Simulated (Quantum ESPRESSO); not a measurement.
# ZrO2 (Cubic zirconia): the LO frequency by hand

How high does the longitudinal optical mode of ZrO2 (Cubic zirconia) lie, given the transverse one, the Born charge and ε∞?

Main program and level: Quantum ESPRESSO 7.5; DFT LDA, scalar-relativistic, plane waves, PseudoDojo norm-conserving pseudopotentials.

The database entry behind the starting cell differs from later determinations by our own check (about 0.5 % short), so it need not match the best structure at ambient conditions.

## Step 1: The relaxed structure

The structure is cubic, space group Fm-3m (No. 225). The conventional cell has a = 5.024 Å, b = 5.024 Å, c = 5.024 Å, α = 90.00°, β = 90.00°, γ = 90.00°. Nearest to Zr lie 8 O at 2.18 Å. Nearest to O lie 4 Zr at 2.18 Å. Farther neighbours and most contacts between anions are not listed.

This is the cell after its relaxation at this level of theory, not the database cell from which that began.

## Step 2: What the response run gave

A linear-response run on the relaxed cell, with the response to an electric field; only its zone-centre results are used. Cutoff 92 Ry, k mesh 8×8×8.

Log:

```text
[banners, grids, parts of the stress and lines that vanish by symmetry left out]
Program PHONON v.7.5
     Reading xml data from directory:

[...]
Exchange-correlation= PW
                           (   1   4   0   0   0   0   0)
[...]
kinetic-energy cut-off    =      92.0000  Ry
     charge density cut-off    =     368.0000  Ry
     convergence threshold     =      1.0E-18
[...]
Exchange-correlation= PW
                           (   1   4   0   0   0   0   0)
[...]
q = (   0.0000000   0.0000000   0.0000000 )
     49 Sym.Ops. (with q -> -q+G )
     G cutoff =  840.3082  (  25605 G-vectors)     FFT grid: ( 45, 45, 45)
     number of k points=    29
[...]
Mode symmetry, O_h (m-3m)  point group:
[...]
Dielectric constant
[...]
End of electric fields calculation
          Dielectric constant in cartesian axis
          (       5.770393257       0.000000000       0.000000000 )
          (       0.000000000       5.770393257      -0.000000000 )
          (       0.000000000      -0.000000000       5.770393257 )
          Effective charges (d Force / dE) in cartesian axis without acoustic sum rule applied (asr)
           atom    1  Zr    Mean Z*:        5.74221
      Ex  (        5.74221       -0.00000        0.00000 )
      Ey  (       -0.00000        5.74221        0.00000 )
      Ez  (        0.00000        0.00000        5.74221 )
           atom    2  O     Mean Z*:       -2.87095
      Ex  (       -2.87095       -0.00000        0.00000 )
      Ey  (        0.00000       -2.87095        0.00000 )
      Ez  (        0.00000        0.00000       -2.87095 )
           atom    3  O     Mean Z*:       -2.87095
      Ex  (       -2.87095        0.00000       -0.00000 )
      Ey  (       -0.00000       -2.87095       -0.00000 )
      Ez  (       -0.00000       -0.00000       -2.87095 )
          Effective charges Sum: Mean:        0.00031
[...]
Effective charges (d Force / dE) in cartesian axis with asr applied:
           atom    1  Zr    Mean Z*:        5.74211
[...]
atom    2  O     Mean Z*:       -2.87105
[...]
atom    3  O     Mean Z*:       -2.87105
[...]
Representation #   1 modes #   1   2   3
[...]
End of self-consistent calculation
     Convergence has been achieved
     Representation #   2 modes #   4   5   6
[...]
End of self-consistent calculation
     Convergence has been achieved
     Representation #   3 modes #   7   8   9
[...]
End of self-consistent calculation
     Convergence has been achieved
[...]
Dielectric constant in cartesian axis
          (       5.770393257       0.000000000       0.000000000 )
          (       0.000000000       5.770393257      -0.000000000 )
          (       0.000000000      -0.000000000       5.770393257 )
          Effective charges (d Force / dE) in cartesian axis without acoustic sum rule applied (asr)
           atom    1  Zr    Mean Z*:        5.74221
      Ex  (        5.74221       -0.00000        0.00000 )
      Ey  (       -0.00000        5.74221        0.00000 )
      Ez  (        0.00000        0.00000        5.74221 )
           atom    2  O     Mean Z*:       -2.87095
      Ex  (       -2.87095       -0.00000        0.00000 )
      Ey  (        0.00000       -2.87095        0.00000 )
      Ez  (        0.00000        0.00000       -2.87095 )
           atom    3  O     Mean Z*:       -2.87095
      Ex  (       -2.87095        0.00000       -0.00000 )
      Ey  (       -0.00000       -2.87095       -0.00000 )
      Ez  (       -0.00000       -0.00000       -2.87095 )
          Effective charges Sum: Mean:        0.00031
[...]
Effective charges (d Force / dE) in cartesian axis with asr applied:
           atom    1  Zr    Mean Z*:        5.74211
[...]
atom    2  O     Mean Z*:       -2.87105
[...]
atom    3  O     Mean Z*:       -2.87105
[...]
q = (    0.000000000   0.000000000   0.000000000 )
[...]
freq (    1) =       0.034616 [THz] =       1.154678 [cm-1]
     freq (    2) =       0.034616 [THz] =       1.154678 [cm-1]
     freq (    3) =       0.034616 [THz] =       1.154678 [cm-1]
     freq (    4) =       7.944274 [THz] =     264.992461 [cm-1]
     freq (    5) =       7.944274 [THz] =     264.992461 [cm-1]
     freq (    6) =       7.944274 [THz] =     264.992461 [cm-1]
     freq (    7) =      17.471812 [THz] =     582.796931 [cm-1]
     freq (    8) =      17.471812 [THz] =     582.796931 [cm-1]
     freq (    9) =      17.471812 [THz] =     582.796931 [cm-1]
[...]
Mode symmetry, O_h (m-3m)  point group:
     freq (   1-   3) =          1.2  [cm-1]   --> T_1u G_15  G_4- I
     freq (   4-   6) =        265.0  [cm-1]   --> T_1u G_15  G_4- I
     freq (   7-   9) =        582.8  [cm-1]   --> T_2g G_25' G_5+ R

   JOB DONE.
```

```
                       quantity   value
             cell volume Ω (Å³)  31.708
                 mass of Zr (u)  91.224
                  mass of O (u)  15.999
     Born charge of Zr, raw (e)   5.742
      Born charge of O, raw (e)  -2.871
                             ε∞   5.770
ω(TO) after the sum rule (cm⁻¹)   265.0
```

## Step 3: The calculation

The charges must sum to zero over the cell; taking off their mean, 0.000 e, leaves Z* = 5.742 e on Zr. In the polar mode Zr moves against the two O, so the reduced mass is μ = 91.22 × 32.00 / 123.22 = 23.689 u.

A longitudinal wave builds up a field that adds to the restoring force: ω(LO)² = ω(TO)² + 4π Z*² / (μ Ω ε∞), in Hartree atomic units. With μ = 43182 electron masses and Ω = 213.98 bohr³ the second term is 7.7711e-06 Ha², or 374326 cm⁻² (1 Ha = 219474.6 cm⁻¹).

So ω(LO) = √(70214 + 374326) = 666.7 cm⁻¹, and by the Lyddane-Sachs-Teller relation ε₀ = ε∞ (ω(LO)/ω(TO))² = 36.53.

## Step 4: Check against the program

The analysis program adds the same non-analytic term to the full matrix, here for q along (1 0 0).

Log:

```text
[banners, grids, parts of the stress and lines that vanish by symmetry left out]
[banner, memory and clock lines left out]
Program DYNMAT v.7.5

     Reading Dynamical Matrix from file g.dyn
     ...Force constants read
     ...epsilon and Z* read

     Polarizability (A^3 units)
     multiply by 0.386081 for Clausius-Mossotti correction
        12.036867    0.000000    0.000000
         0.000000   12.036867   -0.000000
         0.000000   -0.000000   12.036867

     IR activities are in (D/A)^2/amu units

# mode   [cm-1]    [THz]      IR
    1     -0.00   -0.0000    0.0000
    2     -0.00   -0.0000    0.0000
[...]
8    582.79   17.4716    0.0000
    9    666.74   19.9883   32.1120

[end of the log left out, with the tail of the file of modes that dynmat.x writes under the same name]
```

ε₀ comes from the program's run without a direction of q.

```
    quantity  by hand  program
ω(LO) (cm⁻¹)    666.7    666.7
          ε₀    36.53    36.53
```

## Step 5: Outcome

```json
{
 "TO mode": "265.0 cm⁻¹",
 "LO mode": "666.7 cm⁻¹",
 "static dielectric constant": "36.53"
}
```

The LO mode of ZrO2 (Cubic zirconia) lies at 667 cm⁻¹, 402 cm⁻¹ above the TO mode; the formula meets the program within 0.1 cm⁻¹, as it must for a cubic crystal with one polar mode. ω(LO)² − ω(TO)² goes with Z*²/ε∞: an error of 5 % in ε∞ would move the LO mode by 13.5 cm⁻¹, and semilocal functionals tend to overestimate ε∞. These are harmonic values at zero temperature, at the volume of this functional, for the structure held cubic; stability elsewhere in the zone is no part of this calculation.

Wall times in the study that this comes from, which may hold more runs than are used here (LDA, ZrO2, 3 atoms, k-mesh 8×8×8, cutoff 92 Ry), on shared hosts:

| program | run | hardware | runs | wall time |
| --- | --- | --- | --- | --- |
| Quantum ESPRESSO's pw.x | SCF | 4 MPI ranks of Intel Xeon Platinum 8375C at 2.90GHz (Ice Lake) | 1 | 18 s |
| Quantum ESPRESSO's ph.x | phonons by linear response | 4 MPI ranks of Intel Xeon Platinum 8375C at 2.90GHz (Ice Lake) | 1 | 4.3 min |
| Quantum ESPRESSO's dynmat.x | zone-centre modes, IR and Raman | 1 thread of Intel Xeon Platinum 8375C at 2.90GHz (Ice Lake) | 2 | 0.67 to 0.68 s each |

Each time is that of one step. Some steps read the files of earlier runs, which need not all be listed here.

[Host names and launcher messages were left out of these logs when they were recorded.]

[Logs are printed without paths, hosts, clocks, repeated set-up lines and the standing remarks that a program may print on its own settings, such as how far it seeks lower states.]

[Hosts, paths, dates, database ids (printed as entryN), source tags and the programs' standing remarks are cut or masked in the printed files.]
